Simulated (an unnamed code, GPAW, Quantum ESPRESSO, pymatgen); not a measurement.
# SiNi: is the PBE cell converged?, part 2 of 2

A determination of SiNi (Kristallografiya 47 40 2002; from the Crystallography Open Database) has the symmetry Pnma by its coordinates and, in the standard setting, a = 5.1752 Å, b = 3.3321 Å, c = 5.6094 Å; the temperature isn't stated. Of 1 other database entry left by a screen for date, conditions and known doubts (one for each paper, copies merged, outliers from papers on other subjects dropped), 1 agrees within 0.3 % on the edges; its volume differs by +0.5 %. The paper may order the axes otherwise. The database also has entries of this formula in Pmmn and P2_13, which weren't examined. The runs start from another database entry of the same phase, not among these (a = 5.1731 Å, b = 3.3381 Å, c = 5.6049 Å). The calculations give a static lattice, without the thermal and zero-point expansion that the measured cell holds, so a cell somewhat smaller than measured can be the better one. Measured, SiNi is antiferromagnetic below 700 K (arxiv:2303.11387), and the spin runs start from parallel moments. The base settings aren't converged: a denser mesh moves the PBE edges by up to 0.57 %. Before PBE is judged against this, how far do numerical settings move its result?

Plane-wave DFT relaxations.

So far. Step 4 (PBE, k-mesh 5×8×4): PBE, k-mesh 5×8×4: volume error +1.0 %, against +1.1 % for PBE; the edges move by 1.48 % at most.

**5. PBE, cutoff 600 eV**

Level of this step: DFT, PBE, plane waves, PAW files of the set soft_1, scalar-relativistic, ferromagnetic start, cell and ions relaxed at zero pressure, no thermal or zero-point expansion; PAW set soft_1 (unnamed code).

This run takes the base input with another plane-wave cutoff. Stress converges more slowly with the basis than energy does, so cells feel a low cutoff first.

input.yaml

```yaml
crystal:
  lattice:
    - [5.1731, 0.0, 0.0]
    - [0.0, 3.3381, 0.0]
    - [0.0, 0.0, 5.6049]
  atoms:
    - { symbol: Si, position: [0.32128, 0.75, 0.0825] }
    - { symbol: Si, position: [0.17872, 0.25, 0.5825] }
    - { symbol: Si, position: [0.82128, 0.75, 0.4175] }
    - { symbol: Si, position: [0.67872, 0.25, 0.9175] }
    - { symbol: Ni, position: [0.00779, 0.25, 0.18752], spin: 1.0 }
    - { symbol: Ni, position: [0.49221, 0.75, 0.68752], spin: 1.0 }
    - { symbol: Ni, position: [0.50779, 0.25, 0.31248], spin: 1.0 }
    - { symbol: Ni, position: [0.99221, 0.75, 0.81248], spin: 1.0 }
magnetization:
  spin_polarized: true
kpoints:
  mp_grid: { grid: [7, 10, 6] }
scf:
  occupations: { method: fermi_dirac, width: 0.05 }
hamiltonian:
  xc: pbe
  pseudopotentials: { kind: paw, paw: { folder: soft_1 } }
relax:
  f_tol: 0.01
  max_steps: 60
  cell: { stress_tol: 0.02 }
output:
  forces: true
  stress: true
basis:
  ecutwfc: 600
```

Started as:

```bash
dft run input.yaml --threads 4 --pin off --max-ram 16384MiB --backend cpu --events-out ev --progress --plain --runs-dir out
```

Numbers of over 12 decimals in the logs are rounded to 6 here.

Output:

```text
[...]
Crystal: 8 atoms, lattice volume = 96.787 Å³
Basis set: ecut = 600 eV, 3255 PW (Γ), exchange–correlation on 90×54×90 points (8 copies of the dense FFT grid, shifted against one another)
Bands: 56, of which v1, the nominal top of the filled ones, is band 44 counted from 1 (43 counted from 0)
Symmetry: 8 space group operations
[...]
- { symbol: Si, position: [0.179361, 0.25, 0.582083] }
    - { symbol: Si, position: [0.820639, 0.75, 0.417917] }
    - { symbol: Si, position: [0.679361, 0.25, 0.917917] }
    - { symbol: Ni, position: [0.00770226, 0.25, 0.188356] }
    - { symbol: Ni, position: [0.492298, 0.75, 0.688356] }
    - { symbol: Ni, position: [0.507702, 0.25, 0.311644] }
    - { symbol: Ni, position: [0.992298, 0.75, 0.811644] }
[key lines of the parts left out:]
SCF converged after 6 iterations
Magnetization: -0.0000 μB (44.0000 up, 44.0000 down)
Free energy (F): -25906.209302 eV
Fermi energy:    14.424283 eV
P = ⅓ Tr σ = -0.0034 GPa (-0.034 kbar)
```

The job ended after 93 s (4 threads of Intel Xeon Platinum 8488C (Sapphire Rapids), shared host; peak memory 1.4 GiB; 5.9 min of CPU time).

Conventional cell: a = 5.1962 Å (+0.40 %), b = 3.3394 Å (+0.22 %), c = 5.6357 Å (+0.47 %); volume 12.224 Å³ an atom; the starting moments died out.

PBE, cutoff 600 eV: volume error +1.1 %, against +1.1 % for PBE; the edges move by 0.00 % at most.

**6. PBE, k-mesh 9×13×8**

This run takes the base input with another k-mesh, to see whether the cell has converged in Brillouin-zone sampling.

input.yaml: that of step 5 with these lines changed.

```diff
@@ -17,3 +17,3 @@
 kpoints:
-  mp_grid: { grid: [7, 10, 6] }
+  mp_grid: { grid: [9, 13, 8] }
 scf:
@@ -30,3 +30 @@
   stress: true
-basis:
-  ecutwfc: 600
```

Output:

```text
[...]
Crystal: 8 atoms, lattice volume = 96.787 Å³
Basis set: ecut = 420 eV, 1905 PW (Γ), exchange–correlation on 72×48×80 points (8 copies of the dense FFT grid, shifted against one another)
Bands: 56, of which v1, the nominal top of the filled ones, is band 44 counted from 1 (43 counted from 0)
Symmetry: 8 space group operations
[...]
- { symbol: Si, position: [0.179272, 0.25, 0.583449] }
    - { symbol: Si, position: [0.820728, 0.75, 0.416551] }
    - { symbol: Si, position: [0.679272, 0.25, 0.916551] }
    - { symbol: Ni, position: [0.00797534, 0.25, 0.188230] }
    - { symbol: Ni, position: [0.492025, 0.75, 0.688230] }
    - { symbol: Ni, position: [0.507975, 0.25, 0.311770] }
    - { symbol: Ni, position: [0.992025, 0.75, 0.811770] }
[key lines of the parts left out:]
SCF converged after 11 iterations
Magnetization: -0.0000 μB (44.0000 up, 44.0000 down)
Free energy (F): -25906.182640 eV
Fermi energy:    14.433221 eV
P = ⅓ Tr σ = -0.0023 GPa (-0.023 kbar)
```

The job ended after 2 min (4 threads; peak memory 1.4 GiB).

Conventional cell: a = 5.1833 Å (+0.16 %), b = 3.3585 Å (+0.79 %), c = 5.6159 Å (+0.12 %); volume 12.220 Å³ an atom; the starting moments died out.

PBE, k-mesh 9×13×8: volume error +1.1 %, against +1.1 % for PBE; the edges move by 0.57 % at most.

**7. Side by side**

| run | Δa (%) | Δb (%) | Δc (%) | ΔV (%) | largest atom shift from the start (Å) | wall time |
| --- | --- | --- | --- | --- | --- | --- |
| PBE | +0.41 | +0.22 | +0.47 | +1.1 | 0.005 | 58 s |
| PBE, k-mesh 4×5×3 | +0.63 | -0.10 | +0.65 | +1.2 | 0.009 | 13 s |
| PBE, k-mesh 5×8×4 | -0.71 | +1.70 | +0.02 | +1.0 | 0.013 | 35 s |
| PBE, cutoff 600 eV | +0.40 | +0.22 | +0.47 | +1.1 | 0.005 | 93 s |
| PBE, k-mesh 9×13×8 | +0.16 | +0.79 | +0.12 | +1.1 | 0.006 | 2 min |

Shifts are changes of fractional coordinates times the final cell. The unnamed code times are on 4 threads of Intel Xeon Platinum 8488C (Sapphire Rapids), shared host.

**8. What came out**

```yaml
measured_volume: 12.091 Å³ an atom
pbe_base_settings: 12.225 Å³ an atom (+1.1 %)
range_over_the_runs_of_the_table: +1.0 to +1.2 %
```

In words: Among the runs of the table, settings move the PBE volume by 0.1 points at most (PBE, k-mesh 5×8×4) and single edges by 1.48 %, against a volume error of +1.1 % in the base run. A denser mesh and a higher cutoff move no edge by more than 0.58 %, so the base run isn't converged beyond that, and a plateau wasn't shown. Thermal and zero-point motion add to the measured volume, from a few tenths of a percent in stiff or open networks to a few percent in soft salts, soft metals and crystals of the lightest elements. A static lattice lacks it, so the fair target lies below the measured volume, by an amount that wasn't calculated. The other entries differ from the reference by up to 0.5 % in volume. The moments die out at the base settings of every level shown, though SiNi is antiferromagnetic below 700 K (arxiv:2303.11387). The runs describe a non-magnetic state, since that order wasn't tried, while local moments usually persist far above the ordering temperature, so neither the errors nor their order are a fair test. The series held 21 more runs that this account leaves out, of which 6 used unsound settings on purpose and 3 others didn't finish. Their results may lie outside the ranges given here.

[Logs are printed without paths, hosts, clocks, repeated set-up lines and the standing remarks that a program may print on its own settings, such as how far it seeks lower states.]

[Hosts, paths, dates, database ids (printed as entryN), source tags and the programs' standing remarks are cut or masked in the printed files.]

[Quantum ESPRESSO's closing line is left out.]

[This study's Quantum ESPRESSO runs used version 7.5.]
